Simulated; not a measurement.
# KCaF3 (Pm-3m): following an unstable mode, part 3 of 3

Which phase does KCaF3 (Pm-3m) fall into along its unstable mode, and how much energy does it gain?

DFT PBEsol, scalar-relativistic, plane waves, PAW; PAW set soft_1.

So far. Step 5 (Energy along the mode, all amplitudes (two of the runs …): The lowest of the steps tried is at 0.45 Å, 19.6 meV/atom below the parent; the bottom of the well need not coincide with a step. Step 7 (The new phase in its own primitive cell): The largest force component left is 0.21 meV/Å and the pressure is -0.003 GPa, within the tolerances set. The cell now holds 16.58 Å³/atom. The relaxed cell has a = 6.192, c = 14.978 Å (conventional setting).

### Step 8. Modes of the new phase, k-mesh 6×6×6

A relaxed structure may still be a saddle point, so its zone-centre modes are computed. The response to a homogeneous field gives the Born charges and the dielectric tensor.

input.yaml reads:

```yaml
crystal:
  lattice:
    - [3.0961567541, 1.7875669354, 4.9925171208]
    - [-3.0961567541, 1.7875669354, 4.9925171208]
    - [0.0, -3.5751338709, 4.9925171208]
  atoms:
    - { symbol: K, position: [0.75, 0.75, 0.75] }
    - { symbol: K, position: [0.25, 0.25, 0.25] }
    - { symbol: Ca, position: [0.5, 0.5, 0.5] }
    - { symbol: Ca, position: [0.0, 0.0, 0.0] }
    - { symbol: F, position: [0.3250498235, 0.75, 0.1749501765] }
    - { symbol: F, position: [0.6749501765, 0.25, 0.8250498235] }
    - { symbol: F, position: [0.8250498235, 0.6749501765, 0.25] }
    - { symbol: F, position: [0.1749501765, 0.3250498235, 0.75] }
    - { symbol: F, position: [0.75, 0.1749501765, 0.3250498235] }
    - { symbol: F, position: [0.25, 0.8250498235, 0.6749501765] }
kpoints:
  mp_grid: { grid: [6, 6, 6] }
hamiltonian:
  xc: pbesol
  pseudopotentials: { kind: paw, paw: { folder: soft_1 }, xc_functional: pbe }
scf:
  occupations: { method: fixed }
output:
  eigenvalues: true
phonons:
  method: dfpt
  dielectric: true
  rigid_motions: translations
```

On the command line:

```console
dft run input.yaml --threads 4 --pin off --max-ram 10240MiB --backend cpu --events-out ev --progress --plain --runs-dir out
```

Numbers of over 12 decimals in the logs are rounded to 6 here.

The program printed:

```text
[...]
Crystal: 10 atoms, lattice volume = 165.789 Å³
Basis set: ecut = 420 eV, 3233 PW (Γ), exchange–correlation on 96×96×96 points (8 copies of the dense FFT grid, shifted against one another)
Bands: 50, of which v1, the nominal top of the filled ones, is band 40 counted from 1 (39 counted from 0)
Symmetry: 12 space group operations
k-points: 112 of 216 (irreducible under 1 space group operation, time reversal used)
[...]
SCF iter   1: F=—  HF=-11453.316974 eV  |F-HF|=—  |Δ(HF+E_count)|=         —  Δρ=1.84e-1  dr2=5.10e1  ethr=3.10e-3  ⟨swp⟩=8.1  Hψ=26561  notcnv=0  defer=786
[...]
SCF iter  11: F=-11439.988663 eV  HF=-11439.988663 eV  |F-HF|=3.64e-12  |Δ(HF+E_count)|=  6.37e-11  Δρ=1.10e-7  dr2=1.61e-11  ethr=1.00e-12  ⟨swp⟩=16.5  Hψ=39376  notcnv=0
SCF 1 converged in 11 iterations: F = -11439.988663 eV  dr2 = 1.61e-11
[...]
NSCF: frozen V_eff on 6 k-points
DFPT response loops at Γ: preconditioner auto → none (the input reference at scf.mixing.eps_inf says where Resta's filter doesn't serve); β = 0.50; Broyden in place of MSR1
SCF converged after 11 iterations
Free energy (F): -11439.988663 eV
[...]
Internal energy: -11439.988663 eV  (E = F + TS)
E sigma→0 (E₀):  -11439.988663 eV
Fermi energy:    1.503439 eV
[...]
--- Band table (eV; the first three rows and the last of 112) ---
  k-point 0: bands = [... 36 lower, 1.3908, 1.4556, 1.4556, 1.4707, 8.1468, 10.6513, 10.6513, 10.6619, ... 6 higher]
  k-point 1: bands = [... 36 lower, 1.4072, 1.4099, 1.4527, 1.4622, 8.4282, 10.7082, 10.7116, 10.7420, ... 6 higher]
  k-point 2: bands = [... 36 lower, 1.3285, 1.4000, 1.4306, 1.4333, 9.1624, 10.8277, 10.8540, 10.9448, ... 6 higher]
  k-point 111: bands = [... 36 lower, 1.2755, 1.2755, 1.2755, 1.2755, 10.3003, 10.3003, 10.9762, 10.9762, ... 6 higher]
--- Phonons (Γ-DFPT): 6 representative perturbations + reference, on 112 of 216 k-points (Σ response iterations 23) ---
  k mesh reduced under 1 symmetry operation, with k and −k counted as one. Each operation leaves every solved perturbation unchanged. A smaller set is not considered because the run solves the response to a homogeneous field
  ASR residual: 8.002e-5 → 0.000e0 eV/Å²; symmetrization residual: 1.396e-5 eV/Å²
  ASR residual per site (eV/Å²): 7.08e-5 7.08e-5 1.93e-5 1.93e-5 6.71e-5 6.71e-5 8.00e-5 8.00e-5 6.71e-5 6.71e-5
  Γ frequencies (cm⁻¹): -40.70 -40.70 -38.96 0.00 0.00 0.00 30.39 58.60 58.60 139.93 139.93 149.67 153.11 153.11 174.14 177.94 193.27 195.62 195.62 220.61 220.61 285.02 293.76 293.76 345.08 345.08 374.32 382.16 382.16 447.62
  ε∞ (high-frequency dielectric tensor):
        2.117973     0.000000    -0.000000
        0.000000     2.117973     0.000000
       -0.000000     0.000000     2.088316
  softest optical mode at Γ: -40.70 cm⁻¹; the repairs (sum rule, projections) moved no ω² at Γ by more than (2.70 cm⁻¹)²
  Born effective charges Z* (e; rows j = field, columns β = displacement):
    site 0:
         1.19750    0.00000   -0.00000
         0.00000    1.19750    0.00000
        -0.00000    0.00000    1.12273
    site 1:
         1.19750    0.00000   -0.00000
         0.00000    1.19750    0.00000
        -0.00000    0.00000    1.12273
    site 2:
         2.36008   -0.04908   -0.00000
         0.04908    2.36008    0.00000
         0.00000    0.00000    2.28457
    site 3:
         2.36008    0.04908    0.00000
        -0.04908    2.36008    0.00000
        -0.00000    0.00000    2.28457
    site 4:
        -1.28754    0.17611   -0.28779
         0.17611   -1.08418    0.16615
        -0.29278    0.16904   -1.13577
    site 5:
        -1.28754    0.17611   -0.28779
         0.17611   -1.08418    0.16615
        -0.29278    0.16904   -1.13577
    site 6:
        -0.98251    0.00000    0.00000
         0.00000   -1.38921   -0.33231
        -0.00000   -0.33807   -1.13577
    site 7:
        -0.98251    0.00000    0.00000
         0.00000   -1.38921   -0.33231
        -0.00000   -0.33807   -1.13577
    site 8:
        -1.28754   -0.17611    0.28779
        -0.17611   -1.08418    0.16615
         0.29278    0.16904   -1.13577
    site 9:
        -1.28754   -0.17611    0.28779
        -0.17611   -1.08418    0.16615
         0.29278    0.16904   -1.13577
  Z* charge neutrality: 1.834e-5 e pre-enforcement
  k-mesh period / interband length: 36.8 Å / 0.87 Å = 42.43 at k = (0.0000, 0.0000, 0.0000), direct gap 6.676 eV — 14 or more, which is no proof of convergence
  optical modes at Γ without the LO–TO term, one row a degenerate level:
      ω (cm⁻¹)  modes    IR ((D/Å)²/amu)
        -40.70      2             0.0000
        -38.96      1             4.8379
         30.39      1             0.0000
         58.60      2             2.3471
        139.93      2             0.0000
        149.67      1             0.0000
        153.11      2             3.2085
[...]
optical modes at Γ + LO–TO along q̂ = [1.0000, 0.0000, 0.0000]:
      ω (cm⁻¹)  modes    IR ((D/Å)²/amu)
[...]
optical modes at Γ + LO–TO along q̂ = [0.0000, 1.0000, 0.0000]:
      ω (cm⁻¹)  modes    IR ((D/Å)²/amu)
[...]
optical modes at Γ + LO–TO along q̂ = [0.0000, 0.0000, 1.0000]:
      ω (cm⁻¹)  modes    IR ((D/Å)²/amu)
[...]
153.11      2             3.2085
        174.14      1             0.0000
        193.27      1             0.0000
        195.62      2             9.6874
        209.64      1             1.5303
        220.61      2             0.0000
        285.02      1             0.0000
        293.76      2             1.9383
        345.08      2             0.0000
        382.16      2            20.9339
        447.62      1             0.0000
        472.59      1            15.3716
```

It took 6.4 min on 4 threads of Arm Neoverse V1, shared host; peak memory 3.7 GiB; 25 min of CPU time.

This step gave:

```
sum-rule residual before enforcement                    : 8.00e-5 eV/Å²
miss of the charge sum rule                             : 1.83e-5 e
point group                                             : -3m
highest optical mode at the zone centre (no LO-TO term) : 447.6 cm⁻¹
lowest optical zone-centre mode                         : -40.7 cm⁻¹
mean high-frequency dielectric constant                 : 2.108
largest Born charge (third of the trace)                : 2.335 e
top of the zone-centre spectrum with the field          : 482.7 cm⁻¹
```

Without the LO-TO term. Patterns of degenerate modes are one choice out of their space. Modes at Γ, with each element's share of the kinetic energy (negative means imaginary):

| mode | frequency (cm⁻¹) | symmetry | K % | Ca % | F % |
| --- | --- | --- | --- | --- | --- |
| 1 | -40.7 | Eg | 12 | 0 | 88 |
| 2 | -40.7 | Eg | 12 | 0 | 88 |
| 3 | -39.0 | A2u | 60 | 1 | 39 |
| 4 | 0.0 | acoustic | 29 | 29 | 42 |
| 5 | 0.0 | acoustic | 29 | 29 | 42 |
| 6 | 0.0 | acoustic | 29 | 29 | 42 |
| 7 | 30.4 | A2g | 88 | 0 | 12 |
| 8 | 58.6 | Eu | 16 | 1 | 84 |
| 9 | 58.6 | Eu | 16 | 1 | 84 |
| 10 | 139.9 | Eg | 88 | 0 | 12 |
| 11 | 139.9 | Eg | 88 | 0 | 12 |
| 12 | 149.7 | A1g | 0 | 0 | 100 |
| 13 | 153.1 | Eu | 55 | 11 | 33 |
| 14 | 153.1 | Eu | 55 | 11 | 33 |
| 15 | 174.1 | A1u | 0 | 4 | 96 |
| 16 | 177.9 | A2u | 11 | 42 | 47 |
| 17 | 193.3 | A2g | 12 | 0 | 88 |
| 18 | 195.6 | Eu | 0 | 38 | 62 |
| 19 | 195.6 | Eu | 0 | 38 | 62 |
| 20 | 220.6 | Eg | 0 | 0 | 100 |
| 21 | 220.6 | Eg | 0 | 0 | 100 |
| 22 | 285.0 | A1u | 0 | 96 | 4 |
| 23 | 293.8 | Eu | 0 | 94 | 6 |
| 24 | 293.8 | Eu | 0 | 94 | 6 |
| 25 | 345.1 | Eg | 0 | 0 | 100 |
| 26 | 345.1 | Eg | 0 | 0 | 100 |
| 27 | 374.3 | A2u | 0 | 27 | 73 |
| 28 | 382.2 | Eu | 0 | 26 | 74 |
| 29 | 382.2 | Eu | 0 | 26 | 74 |
| 30 | 447.6 | A2g | 0 | 0 | 100 |

Displacements in mode 2 (-40.7 cm⁻¹), the largest set to 1:
```
K1  -0.27 -0.36  0.00
K2   0.27  0.36  0.00
Ca3  0.00  0.00  0.00
Ca4  0.00  0.00  0.00
F5  -0.33 -0.40  0.12
F6   0.33  0.40 -0.12
F7   0.31  0.62 -0.88
F8  -0.31 -0.62  0.88
F9  -0.51 -0.53 -1.00
F10  0.51  0.53  1.00
```

Displacements in mode 14 (153.1 cm⁻¹), the largest set to 1:
```
K1   1.00 -0.17  0.00
K2   1.00 -0.17  0.00
Ca3 -0.44  0.07  0.00
Ca4 -0.44  0.08  0.00
F5  -0.16 -0.20 -0.54
F6  -0.16 -0.20 -0.54
F7  -0.71  0.01  0.10
F8  -0.71  0.01  0.10
F9  -0.26  0.38  0.44
F10 -0.26  0.38  0.44
```

Optical modes at the zone centre, without and with the macroscopic field of the longitudinal modes; each column is sorted by frequency, so a row need not hold one and the same mode. Modes with and without the field, by row:

| rank among optical modes | no field (cm⁻¹) | q along (1, 0, 0) (cm⁻¹) | q along (0, 0, 1) (cm⁻¹) |
| --- | --- | --- | --- |
| 1 | -40.7 | -40.7 | -40.7 |
| 2 | -40.7 | -40.7 | -40.7 |
| 3 | -39 | -39 | 30.4 |
| 4 | 30.4 | 30.4 | 58.6 |
| 5 | 58.6 | 58.6 | 58.6 |
| 6 | 58.6 | 76.3 | 110.4 |
| 7 | 139.9 | 139.9 | 139.9 |
| 8 | 139.9 | 139.9 | 139.9 |
| 9 | 149.7 | 149.7 | 149.7 |
| 10 | 153.1 | 153.1 | 153.1 |
| 11 | 153.1 | 161.4 | 153.1 |
| 12 | 174.1 | 174.1 | 174.1 |
| 13 | 177.9 | 177.9 | 193.3 |
| 14 | 193.3 | 193.3 | 195.6 |
| 15 | 195.6 | 195.6 | 195.6 |
| 16 | 195.6 | 220.6 | 209.6 |
| 17 | 220.6 | 220.6 | 220.6 |
| 18 | 220.6 | 240.3 | 220.6 |
| 19 | 285 | 285 | 285 |
| 20 | 293.8 | 293.8 | 293.8 |
| 21 | 293.8 | 301 | 293.8 |
| 22 | 345.1 | 345.1 | 345.1 |
| 23 | 345.1 | 345.1 | 345.1 |
| 24 | 374.3 | 374.3 | 382.2 |
| 25 | 382.2 | 382.2 | 382.2 |
| 26 | 382.2 | 447.6 | 447.6 |
| 27 | 447.6 | 482.7 | 472.6 |

Born charge (rows field, columns displacement) (e), principal values of the symmetric part by kind of site:

| atom | atoms with these values | low | middle | high | mean |
| --- | --- | --- | --- | --- | --- |
| K1 | 2 | 1.12 | 1.20 | 1.20 | 1.17 |
| Ca3 | 2 | 2.28 | 2.36 | 2.36 | 2.33 |
| F5 | 6 | -1.62 | -0.98 | -0.90 | -1.17 |

In full for K1:

```
1.20 0.00 0.00
0.00 1.20 0.00
0.00 0.00 1.12
```

High-frequency dielectric tensor:

```
2.12 0.00 0.00
0.00 2.12 0.00
0.00 0.00 2.09
```

Transverse modes; imaginary modes are left out. Infrared lines, with heights relative to the strongest:

| position (cm⁻¹) | label | relative intensity |
| --- | --- | --- |
| 30 | A2g | 0.0 |
| 59 | Eu | 11 |
| 140 | Eg | 0.0 |
| 150 | A1g | 0.0 |
| 153 | Eu | 15 |
| 174 | A1u | 0.0 |
| 178 | A2u | 10 |
| 193 | A2g | 0.0 |
| 196 | Eu | 46 |
| 221 | Eg | 0.0 |
| 285 | A1u | 0.0 |
| 294 | Eu | 9.3 |
| 345 | Eg | 0.0 |
| 374 | A2u | 52 |
| 382 | Eu | 100 |
| 448 | A2g | 0.0 |

Before it was imposed, the acoustic sum rule was missed by 8.0e-5 eV/Å² and the charge sum rule by 1.8e-5 e. Small misses are needed for a sound result but don't prove that mesh and cutoff are converged. The lowest optical mode is imaginary, 40.7i cm⁻¹, so the energy falls along it.

### Step 9. Results

```json
{"unstable mode of the parent": "q = (-0.5, -0.5, -0.5), 97i cm⁻¹", "depth at the lowest point sampled": "19.6 meV/atom", "largest atomic shift at that point": "0.45 Å", "space group reached (within 0.01 Å)": "R-3c", "energy gained over the parent (first relaxation, on the mesh of the frozen mode)": "22.3 meV/atom", "volume per atom, phase reached": "16.6 Å³", "gap on the k-mesh, phase reached": "6.64 eV", "lowest optical zone-centre mode, phase reached": "-40.7 cm⁻¹", "highest optical mode at the zone centre (no LO-TO term), phase reached": "448 cm⁻¹"}
```

In words: Along this mode the structure falls into R-3c, 22.3 meV/atom below the parent. At the parent's cell the well is 19.65 meV/atom deep on the steps tried, with its lowest point at a shift of 0.45 Å. Relaxing atoms and cell changes the gain by +2.65 meV/atom against the lowest step (energies at zero smearing). The new phase still has an imaginary mode at the zone centre of its cell, so it is a saddle point on the way to a lower structure. Of the 4 patterns followed to their end from this parent, this one ends 2.31 meV/atom above the lowest, Imma. Another end point lies within 1 meV/atom; how such a difference moves with mesh and cutoff was not tested. Each path keeps the symmetry of its pattern, so a lower phase may lie along a pattern not tried. The PAW files were made for PBE and serve the other functionals too.

[Logs are printed without paths, hosts, clocks, repeated set-up lines and the standing remarks that a program may print on its own settings, such as how far it seeks lower states.]

[Hosts, paths, dates, database ids (printed as entryN), source tags and the programs' standing remarks are cut or masked in the printed files.]
